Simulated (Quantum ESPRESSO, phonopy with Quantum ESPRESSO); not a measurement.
# Grüneisen parameters and expansion of KCl (Fm-3m), part 6 of 8

Which modes of KCl drive its thermal expansion?

Experimental results on record:
- volume expansion coefficient 111.3 1e-6/K and heat capacity C_P per formula unit 51.7 J/mol/K near room temperature (given in “High-Throughput Prediction of Finite-Temperature Properties using the Quasi-Harmonic Approximation”, 2016, arXiv:1603.06924)
- volume expansion coefficient 114.9 1e-6/K near room temperature (given in “Descriptors for thermal expansion in solids”, 2017, arXiv:1701.03966)

Quantum ESPRESSO 7.5; DFT LDA, scalar-relativistic, plane waves, GBRV ultrasoft pseudopotentials.

So far. Step 5 (Zone-centre response): The Born charges sum to zero within 3.6e-4 e; the rest is removed before use. Acoustic frequencies in this log differ from zero by the error of the sum rule, which ph.x does not impose. Step 6 (A displaced supercell): At this level the gap is 5.38 eV on the k-mesh of the self-consistent run, which can miss the band edges.

### Step 8. Lattice dynamics at this volume, V/V0 1

This step: DFT LDA, scalar-relativistic, plane waves, GBRV ultrasoft pseudopotentials (phonopy with Quantum ESPRESSO 4.10.0 / 7.5).

Elapsed: 80 s, on 8 threads of Arm Neoverse V2, shared host; 11 min of CPU time.

This step gave:

```yaml
point_group: m-3m
highest_frequency: 242.4 cm⁻¹
debye_temperature_from_the_second_moment: 280 K
lowest_frequency_on_the_path: 0 cm⁻¹
zero_point_energy: 0.05293 eV/cell
gamma_frequencies: 0, 0, 0, 187.7, 187.7, 187.7 cm⁻¹ (negative: imaginary)
```

Phonopy, LO-TO term from ph.x's tensors. Phonon branches along the path, in cm⁻¹:

| point | branch 1 | branch 2 | branch 3 | branch 4 | branch 5 | branch 6 |
| --- | --- | --- | --- | --- | --- | --- |
| Γ | 0 | 0 | 0 | 188 | 188 | 242 |
| halfway | 42 | 42 | 146 | 187 | 193 | 193 |
| X | 50 | 50 | 99 | 195 | 195 | 202 |
| halfway | 60 | 70 | 96 | 191 | 193 | 202 |
| U | 84 | 89 | 109 | 181 | 187 | 202 |
| jump to K | 84 | 89 | 109 | 181 | 187 | 202 |
| halfway | 52 | 110 | 126 | 158 | 195 | 208 |
| Γ | 0 | 0 | 0 | 188 | 188 | 242 |
| halfway | 79 | 79 | 100 | 176 | 176 | 226 |
| L | 134 | 134 | 145 | 145 | 174 | 183 |
| halfway | 102 | 103 | 151 | 152 | 187 | 191 |
| W | 79 | 79 | 145 | 147 | 200 | 200 |
| halfway | 60 | 91 | 94 | 182 | 197 | 202 |
| X | 50 | 50 | 99 | 195 | 195 | 202 |

The phonon branches as a text plot (rows in cm⁻¹):

```
    237 |**                        *********
    227 |  **                    **         *
    217 |                                    **
    207 |    *       ****       *              *             ****
    197 |     *********************             *      **********
    187 |*******  *    ****   **   ********      ******      ***
    177 |                 **       **      **    *****
    167 |       **         ***   **          **             *
    157 |       **          **  *              **   ***    *
    146 |     **              **               * **** *****
    136 |         *        *                     *         *
    126 |                   *****            ** * ***
    116 |    *                                 *    **      *
    106 |          **     **    *                     *
     96 |            *****       **         ***        *     ****
     86 |                 **     **                     *  ***
     76 |  **           **  **             **            ***  *
     66 |              **     **   **                       *  *
     56 |             **        *  **    ***                 ****
     45 | *   ********           **      **
     35 |    *                       *
     25 |  **                      ***  *
     15 | *                          *
      5 |*                            **
         Γ           X  U|K            Γ         L        W     X
```

Harmonic. Thermo, by row:

```
T (K)  F_vib (meV/atom)  S (J/mol-atom/K)  C_V (J/mol-atom/K)
    0             26.46                 0                   0
   50             25.82              4.17               8.497
  100              21.3             13.28               17.56
  150             12.29             21.19               21.13
  200             -0.39             27.51               22.67
  250            -16.02             32.66               23.45
  300            -34.09             36.98               23.89
  350            -54.23             40.68               24.16
  400            -76.17             43.92               24.34
  450            -99.69             46.79               24.46
  500            -124.6             49.38               24.55
  550            -150.8             51.72               24.62
  600            -178.2             53.86               24.67
  650            -206.6             55.84               24.71
  700              -236             57.67               24.74
  750            -266.4             59.38               24.77
  800            -297.6             60.98               24.79
  850            -329.6             62.48                24.8
  900            -362.3              63.9               24.82
  950            -395.8             65.24               24.83
 1000            -429.9             66.52               24.84
```

The modes has structure finer than the step of the table below, so its rows give means over 10 cm⁻¹, whole bins alone (the curve runs from -10 to 259 cm⁻¹). Peaks (cm⁻¹: height): Cl 89.7: 0.0168, 142.2: 0.0225, 196.3: 0.0521; K 103.3: 0.0189, 115.1: 0.0194, 126.9: 0.0206, 142.2: 0.0168, 196.3: 0.0547.

Phonopy on the run's constants, 17x17x17 mesh, Gaussian sigma 2.0 cm⁻¹. The modes by wavenumber; means over each step; values in 1/cm⁻¹/cell:

```
wavenumber (cm⁻¹)       Cl        K
                0   2.8e-5   3.0e-5
               10   1.2e-4   1.3e-4
               20   5.4e-4   5.9e-4
               30  0.00134  0.00148
               40  0.00298  0.00326
               50  0.00765  0.00819
               60   0.0111   0.0118
               70   0.0129   0.0138
               80   0.0138   0.0148
               90   0.0154   0.0168
              100   0.0147   0.0168
              110   0.0121   0.0149
              120   0.0116   0.0156
              130   0.0113   0.0161
              140   0.0163   0.0125
              150   0.0176   0.0131
              160   0.0206   0.0135
              170   0.0219   0.0171
              180   0.0253   0.0231
              190   0.0392   0.0410
              200   0.0330   0.0348
              210  0.00466  0.00492
              220  0.00292  0.00291
              230  0.00199  0.00189
              240   7.5e-4   6.9e-4
              250   5.1e-6   4.9e-6
```

No LO-TO term. The modes at Γ (shares of kinetic energy by element, %):

```
mode  frequency (cm⁻¹)  symmetry  K %  Cl %
   1               0.0       T1u   52    48
   2               0.0       T1u   52    48
   3               0.0       T1u   52    48
   4             187.7       T1u   48    52
   5             187.7       T1u   48    52
   6             187.7       T1u   48    52
```

Displacements in mode 4 (187.7 cm⁻¹), the largest set to 1:
```
K1   0.00  0.00 -0.91
Cl2  0.00  0.00  1.00
```

No mode is imaginary beyond numerical noise along the path.

The time given is that of the 2 pw.x runs on displaced cells behind this step, not all of which are shown.

### Step 9. Self-consistent run, V/V0 1.015

A tight ground state at this cell gives the energy and pressure of this member.

This step: DFT LDA, scalar-relativistic, plane waves, GBRV ultrasoft pseudopotentials (Quantum ESPRESSO 7.5).

System of this step: KCl. Symmetry: Fm-3m, No. 225, cubic system. The conventional cell has a = 5.967 Å, b = 5.967 Å, c = 5.967 Å, α = 90.00°, β = 90.00°, γ = 90.00°. Nearest to K lie 6 Cl at 2.98 Å. Nearest to Cl lie 6 K at 2.98 Å. Farther neighbours and most contacts between anions are not listed.

Contents of scf.in:

```
&CONTROL
  calculation = 'scf'
  prefix      = 'x'
  outdir      = './tmp'
  pseudo_dir  = './pseudo'
  tprnfor     = .true.
  tstress     = .true.
/
&SYSTEM
  ibrav       = 0
  nat         = 2
  ntyp        = 2
  ecutwfc     = 30.0
  ecutrho     = 180.0
  occupations = 'fixed'
  nbnd        = 10
/
&ELECTRONS
  conv_thr         = 1.0d-12
  mixing_beta      = 0.7
  electron_maxstep = 100
/
ATOMIC_SPECIES
 K      39.0983  K.upf
 Cl     35.4500  Cl.upf
CELL_PARAMETERS angstrom
     0.000000000    2.983512855    2.983512855
     2.983512855    0.000000000    2.983512855
     2.983512855    2.983512855    0.000000000
ATOMIC_POSITIONS crystal
 K      0.000000000   0.000000000   0.000000000
 Cl     0.500000000   0.500000000   0.500000000
K_POINTS automatic
 6 6 6 0 0 0
```

Started as:

```bash
OMP_NUM_THREADS=1 mpirun -n 8 pw.x -nk 8 -in scf.in > scf.out
```

What it wrote:

```text
[banner, memory and clock lines left out]
Program PWSCF v.7.5

     Message from routine setup:
     using ibrav=0 with symmetry is DISCOURAGED, use correct ibrav instead

     G-vector sticks info

     bravais-lattice index     =            0
     lattice parameter (alat)  =       7.9734  a.u.
     unit-cell volume          =     358.4349 (a.u.)^3
     number of atoms/cell      =            2
     number of atomic types    =            2
     number of electrons       =        16.00
[...]
Total force =     0.000000     Total SCF correction =     0.000000

     Computing stress (Cartesian axis) and pressure

     negative rho (up, down):  1.344E-02 0.000E+00
          total   stress  (Ry/bohr**3)                   (kbar)     P=      -10.02
  -0.00006811  -0.00000000  -0.00000000          -10.02       -0.00       -0.00
  -0.00000000  -0.00006811   0.00000000           -0.00      -10.02        0.00
  -0.00000000   0.00000000  -0.00006811           -0.00        0.00      -10.02

     XML data file, charge density, pseudopotentials, collected wavefunctions
[key lines of the parts left out:]
!    total energy              =     -90.52269575 Ry
convergence has been achieved in  12 iterations
```

Elapsed: 1.8 s, on 8 MPI ranks; 14 s of CPU time.

At this level the gap is 5.32 eV on the k-mesh of the self-consistent run, which can miss the band edges.

### Step 10. Zone-centre response

In a polar crystal the Born charges and ε∞ give the long-range dipole term that a finite supercell misses.

Contents of ph.in:

```
phonons
&INPUTPH
  prefix = 'x'
  outdir = './tmp'
  fildyn = 'x.dyn'
  tr2_ph = 1.0d-18
  epsil  = .true.
/
0.000000000 0.000000000 0.000000000
```

scf.in is that of step 9.

Started as:

```bash
OMP_NUM_THREADS=1 mpirun -n 8 ph.x -nk 8 -in ph.in > ph.out
```

What it wrote:

```text
[banner, memory and clock lines left out]
Program PHONON v.7.5

     ./tmp/x.save/

     IMPORTANT: XC functional enforced from input :
     Exchange-correlation= PZ
                           (   1   1   0   0   0   0   0)
     Any further DFT definition will be discarded
     Please, verify this is what you really want

     G-vector sticks info

     negative rho (up, down):  1.344E-02 0.000E+00
     Reading collected, re-writing distributed wavefunctions in ./tmp/

     Number and degeneracy of irreps per q-point
       N         xq(1)         xq(2)         xq(3)   N irreps
[...]
freq (    1) =      -0.271264 [THz] =      -9.048381 [cm-1]
     freq (    2) =      -0.271264 [THz] =      -9.048381 [cm-1]
     freq (    3) =      -0.271264 [THz] =      -9.048381 [cm-1]
     freq (    4) =       5.452271 [THz] =     181.868198 [cm-1]
     freq (    5) =       5.452271 [THz] =     181.868198 [cm-1]
     freq (    6) =       5.452271 [THz] =     181.868198 [cm-1]
 **************************************************************************

     Mode symmetry, O_h (m-3m)  point group:

     freq (   1-   3) =         -9.0  [cm-1]   --> T_1u G_15  G_4- I
     freq (   4-   6) =        181.9  [cm-1]   --> T_1u G_15  G_4- I
```

Wall time 17 s (8 MPI ranks); 2.3 min of CPU time.

ε∞:

```
2.58 0.00 0.00
0.00 2.58 0.00
0.00 0.00 2.58
```

The Born charges sum to zero within 3.5e-4 e; the rest is removed before use. Acoustic frequencies in this log differ from zero by the error of the sum rule, which ph.x does not impose.

### Step 11. Forces on a displaced cell

One atom (for the harmonic constants) or a pair of atoms (for the cubic ones) is moved by a few hundredths of an ångström; the forces on all atoms give a column of force constants. The threshold is tight because the forces are small.

System of this step: KCl. Symmetry: Imm2, No. 44, orthorhombic system. Conventional cell: a = 8.439 Å, b = 11.934 Å, c = 8.439 Å, α = 90.00°, β = 90.00°, γ = 90.00°. Nearest to K lie 6 Cl at 2.97 to 3.00 Å. Nearest to K lie 6 Cl at 2.98 Å. K has 6 Cl at 2.98 Å nearest. Cl has 6 K at 2.98 Å nearest. Farther neighbours and most contacts between anions are not listed.

Contents of disp-00001.in:

```
&CONTROL
  calculation = 'scf'
  prefix      = 'x'
  outdir      = './tmp'
  pseudo_dir  = './pseudo'
  tprnfor     = .true.
  disk_io     = 'none'
/
&SYSTEM
  ibrav       = 0
  nat         = 16
  ntyp        = 2
  ecutwfc     = 30.0
  ecutrho     = 180.0
  occupations = 'fixed'
  nbnd        = 66
/
&ELECTRONS
  conv_thr         = 1.0d-11
  mixing_beta      = 0.7
  electron_maxstep = 100
/
ATOMIC_SPECIES
 K      39.0983  K.upf
 Cl     35.4500  Cl.upf
CELL_PARAMETERS angstrom
     0.000000000    5.967025709    5.967025709
     5.967025709    0.000000000    5.967025709
     5.967025709    5.967025709    0.000000000
ATOMIC_POSITIONS crystal
 K      0.002370048   0.000000000   0.000000000
 K      0.500000000   0.000000000   0.000000000
 K      0.000000000   0.500000000   0.000000000
 K      0.500000000   0.500000000   0.000000000
 K      0.000000000   0.000000000   0.500000000
 K      0.500000000   0.000000000   0.500000000
 K      0.000000000   0.500000000   0.500000000
 K      0.500000000   0.500000000   0.500000000
 Cl     0.250000000   0.250000000   0.250000000
 Cl     0.750000000   0.250000000   0.250000000
 Cl     0.250000000   0.750000000   0.250000000
 Cl     0.750000000   0.750000000   0.250000000
 Cl     0.250000000   0.250000000   0.750000000
 Cl     0.750000000   0.250000000   0.750000000
 Cl     0.250000000   0.750000000   0.750000000
 Cl     0.750000000   0.750000000   0.750000000
K_POINTS automatic
 3 3 3 0 0 0
```

Started as:

```bash
OMP_NUM_THREADS=1 mpirun -n 4 pw.x -nk 4 -in disp-00001.in > disp-00001.out
```

What it wrote:

```text
[banner, memory and clock lines left out]
Program PWSCF v.7.5

     Message from routine setup:
     using ibrav=0 with symmetry is DISCOURAGED, use correct ibrav instead

     G-vector sticks info

     bravais-lattice index     =            0
     lattice parameter (alat)  =      15.9467  a.u.
     unit-cell volume          =    2867.4795 (a.u.)^3
     number of atoms/cell      =           16
     number of atomic types    =            2
     number of electrons       =       128.00
[...]
atom    1 type  1   force =    -0.00000000   -0.00164193   -0.00164193
     atom    2 type  1   force =    -0.00000000    0.00028756    0.00028756
     atom    3 type  1   force =     0.00020019   -0.00002814    0.00008765
[...]
atom   15 type  2   force =     0.00000328    0.00002342    0.00002342
     atom   16 type  2   force =     0.00000063   -0.00002099   -0.00002099

     Total force =     0.002689     Total SCF correction =     0.000001
     Message from routine punch:
     Nothing written, as per user request (disk_io='none')
[key lines of the parts left out:]
!    total energy              =    -724.18152277 Ry
convergence has been achieved in  16 iterations
```

Run time: 77 s. Hardware: 4 MPI ranks; 5.2 min of CPU time.

### Step 12. Lattice dynamics at this volume, V/V0 1.015

This step: DFT LDA, scalar-relativistic, plane waves, GBRV ultrasoft pseudopotentials (phonopy with Quantum ESPRESSO 4.10.0 / 7.5).

Run time: 80 s. Hardware: 8 threads; 10 min of CPU time.

No mode is imaginary beyond numerical noise along the path. The highest zone-centre mode (no LO–TO term) moved by -3.0 % for a volume change of +1.5 %.

The time given is that of the 2 pw.x runs on displaced cells behind this step, not all of which are shown.

### Step 13. Ground state at this cell, V/V0 0.985

A tight ground state at this cell gives the energy and pressure of this member.

This step: DFT LDA, scalar-relativistic, plane waves, GBRV ultrasoft pseudopotentials (Quantum ESPRESSO 7.5).

System of this step: KCl. The structure is cubic, space group Fm-3m (No. 225). The conventional cell has a = 5.908 Å, b = 5.908 Å, c = 5.908 Å, α = 90.00°, β = 90.00°, γ = 90.00°. Nearest to K lie 6 Cl at 2.95 Å. Cl has 6 K at 2.95 Å nearest. Farther neighbours and most contacts between anions are not listed.

scf.in, as its differences from that of step 10:

```diff
@@ -26,5 +26,5 @@
 CELL_PARAMETERS angstrom
-     0.000000000    2.983512855    2.983512855
-     2.983512855    0.000000000    2.983512855
-     2.983512855    2.983512855    0.000000000
+     0.000000000    2.953824190    2.953824190
+     2.953824190    0.000000000    2.953824190
+     2.953824190    2.953824190    0.000000000
 ATOMIC_POSITIONS crystal
```

Started as:

```bash
OMP_NUM_THREADS=1 mpirun -n 8 pw.x -nk 8 -in scf.in > scf.out
```

What it wrote:

```text
[banner, memory and clock lines left out]
Program PWSCF v.7.5

     Message from routine setup:
     using ibrav=0 with symmetry is DISCOURAGED, use correct ibrav instead

     G-vector sticks info

     bravais-lattice index     =            0
     lattice parameter (alat)  =       7.8940  a.u.
     unit-cell volume          =     347.8408 (a.u.)^3
     number of atoms/cell      =            2
     number of atomic types    =            2
     number of electrons       =        16.00
[...]
Total force =     0.000000     Total SCF correction =     0.000000

     Computing stress (Cartesian axis) and pressure

     negative rho (up, down):  1.326E-02 0.000E+00
          total   stress  (Ry/bohr**3)                   (kbar)     P=       -0.64
  -0.00000436  -0.00000000  -0.00000000           -0.64       -0.00       -0.00
  -0.00000000  -0.00000436  -0.00000000           -0.00       -0.64       -0.00
  -0.00000000  -0.00000000  -0.00000436           -0.00       -0.00       -0.64

     XML data file, charge density, pseudopotentials, collected wavefunctions
[key lines of the parts left out:]
!    total energy              =     -90.52117509 Ry
convergence has been achieved in  15 iterations
```

Elapsed: 1.9 s, on 8 MPI ranks.

The run ends at a pressure of -0.06 GPa.

### Step 14. Zone-centre response

In a polar crystal the Born charges and ε∞ give the long-range dipole term that a finite supercell misses.

ph.in is that of step 10.

scf.in is that of step 13.

Started as:

```bash
OMP_NUM_THREADS=1 mpirun -n 8 ph.x -nk 8 -in ph.in > ph.out
```

What it wrote:

```text
[banner, memory and clock lines left out]
Program PHONON v.7.5

     ./tmp/x.save/

     IMPORTANT: XC functional enforced from input :
     Exchange-correlation= PZ
                           (   1   1   0   0   0   0   0)
     Any further DFT definition will be discarded
     Please, verify this is what you really want

     G-vector sticks info

     negative rho (up, down):  1.326E-02 0.000E+00
     Reading collected, re-writing distributed wavefunctions in ./tmp/

     Number and degeneracy of irreps per q-point
       N         xq(1)         xq(2)         xq(3)   N irreps
[...]
freq (    1) =      -0.220911 [THz] =      -7.368813 [cm-1]
     freq (    2) =      -0.220911 [THz] =      -7.368813 [cm-1]
     freq (    3) =      -0.220911 [THz] =      -7.368813 [cm-1]
     freq (    4) =       5.799942 [THz] =     193.465237 [cm-1]
     freq (    5) =       5.799942 [THz] =     193.465237 [cm-1]
     freq (    6) =       5.799942 [THz] =     193.465237 [cm-1]
 **************************************************************************

     Mode symmetry, O_h (m-3m)  point group:

     freq (   1-   3) =         -7.4  [cm-1]   --> T_1u G_15  G_4- I
     freq (   4-   6) =        193.5  [cm-1]   --> T_1u G_15  G_4- I
```

The job ended after 17 s (8 MPI ranks).

The Born charges sum to zero within 6.7e-4 e; the rest is removed before use. Acoustic frequencies in this log differ from zero by the error of the sum rule, which ph.x does not impose.

### Step 15. A displaced supercell

One atom (for the harmonic constants) or a pair of atoms (for the cubic ones) is moved by a few hundredths of an ångström; the forces on all atoms give a column of force constants. The threshold is tight because the forces are small.

System of this step: KCl. Symmetry: Imm2, No. 44, orthorhombic system. Conventional cell: a = 8.355 Å, b = 11.815 Å, c = 8.355 Å, α = 90.00°, β = 90.00°, γ = 90.00°. K has 6 Cl at 2.94 to 2.97 Å nearest. K has 6 Cl at 2.95 Å nearest. Nearest to K lie 6 Cl at 2.95 Å. Cl has 6 K at 2.95 Å nearest. Farther neighbours and most contacts between anions are not listed.

disp-00001.in, as its differences from that of step 11:

```diff
@@ -26,7 +26,7 @@
 CELL_PARAMETERS angstrom
-     0.000000000    5.967025709    5.967025709
-     5.967025709    0.000000000    5.967025709
-     5.967025709    5.967025709    0.000000000
+     0.000000000    5.907648380    5.907648380
+     5.907648380    0.000000000    5.907648380
+     5.907648380    5.907648380    0.000000000
 ATOMIC_POSITIONS crystal
- K      0.002370048   0.000000000   0.000000000
+ K      0.002393869   0.000000000   0.000000000
  K      0.500000000   0.000000000   0.000000000
```

Started as:

```bash
OMP_NUM_THREADS=1 mpirun -n 4 pw.x -nk 4 -in disp-00001.in > disp-00001.out
```

What it wrote:

```text
[banner, memory and clock lines left out]
Program PWSCF v.7.5

     Message from routine setup:
     using ibrav=0 with symmetry is DISCOURAGED, use correct ibrav instead

     G-vector sticks info

     bravais-lattice index     =            0
     lattice parameter (alat)  =      15.7881  a.u.
     unit-cell volume          =    2782.7264 (a.u.)^3
     number of atoms/cell      =           16
     number of atomic types    =            2
     number of electrons       =       128.00
[...]
atom    1 type  1   force =     0.00000000   -0.00182882   -0.00182882
     atom    2 type  1   force =     0.00000000    0.00030150    0.00030150
     atom    3 type  1   force =     0.00020709   -0.00002955    0.00009354
[...]
atom   15 type  2   force =     0.00000394    0.00001474    0.00001474
     atom   16 type  2   force =     0.00000061   -0.00002119   -0.00002119

     Total force =     0.003012     Total SCF correction =     0.000001
     Message from routine punch:
     Nothing written, as per user request (disk_io='none')
[key lines of the parts left out:]
!    total energy              =    -724.16935186 Ry
convergence has been achieved in  26 iterations
```

Elapsed: 98 s, on 4 MPI ranks; 6.5 min of CPU time.

(Continued in part 7 of 8.)

[Logs are printed without paths, hosts, clocks, repeated set-up lines and the standing remarks that a program may print on its own settings, such as how far it seeks lower states.]

[Hosts, paths, dates, database ids (printed as entryN), source tags and the programs' standing remarks are cut or masked in the printed files.]

[A step with changed settings may run another functional than the one named; its input shows which.]

[Pressures of single members of a volume series are the stress at the run's cutoff; with an incomplete basis they can lie off −dE/dV of the same runs, and they are not shown converged.]
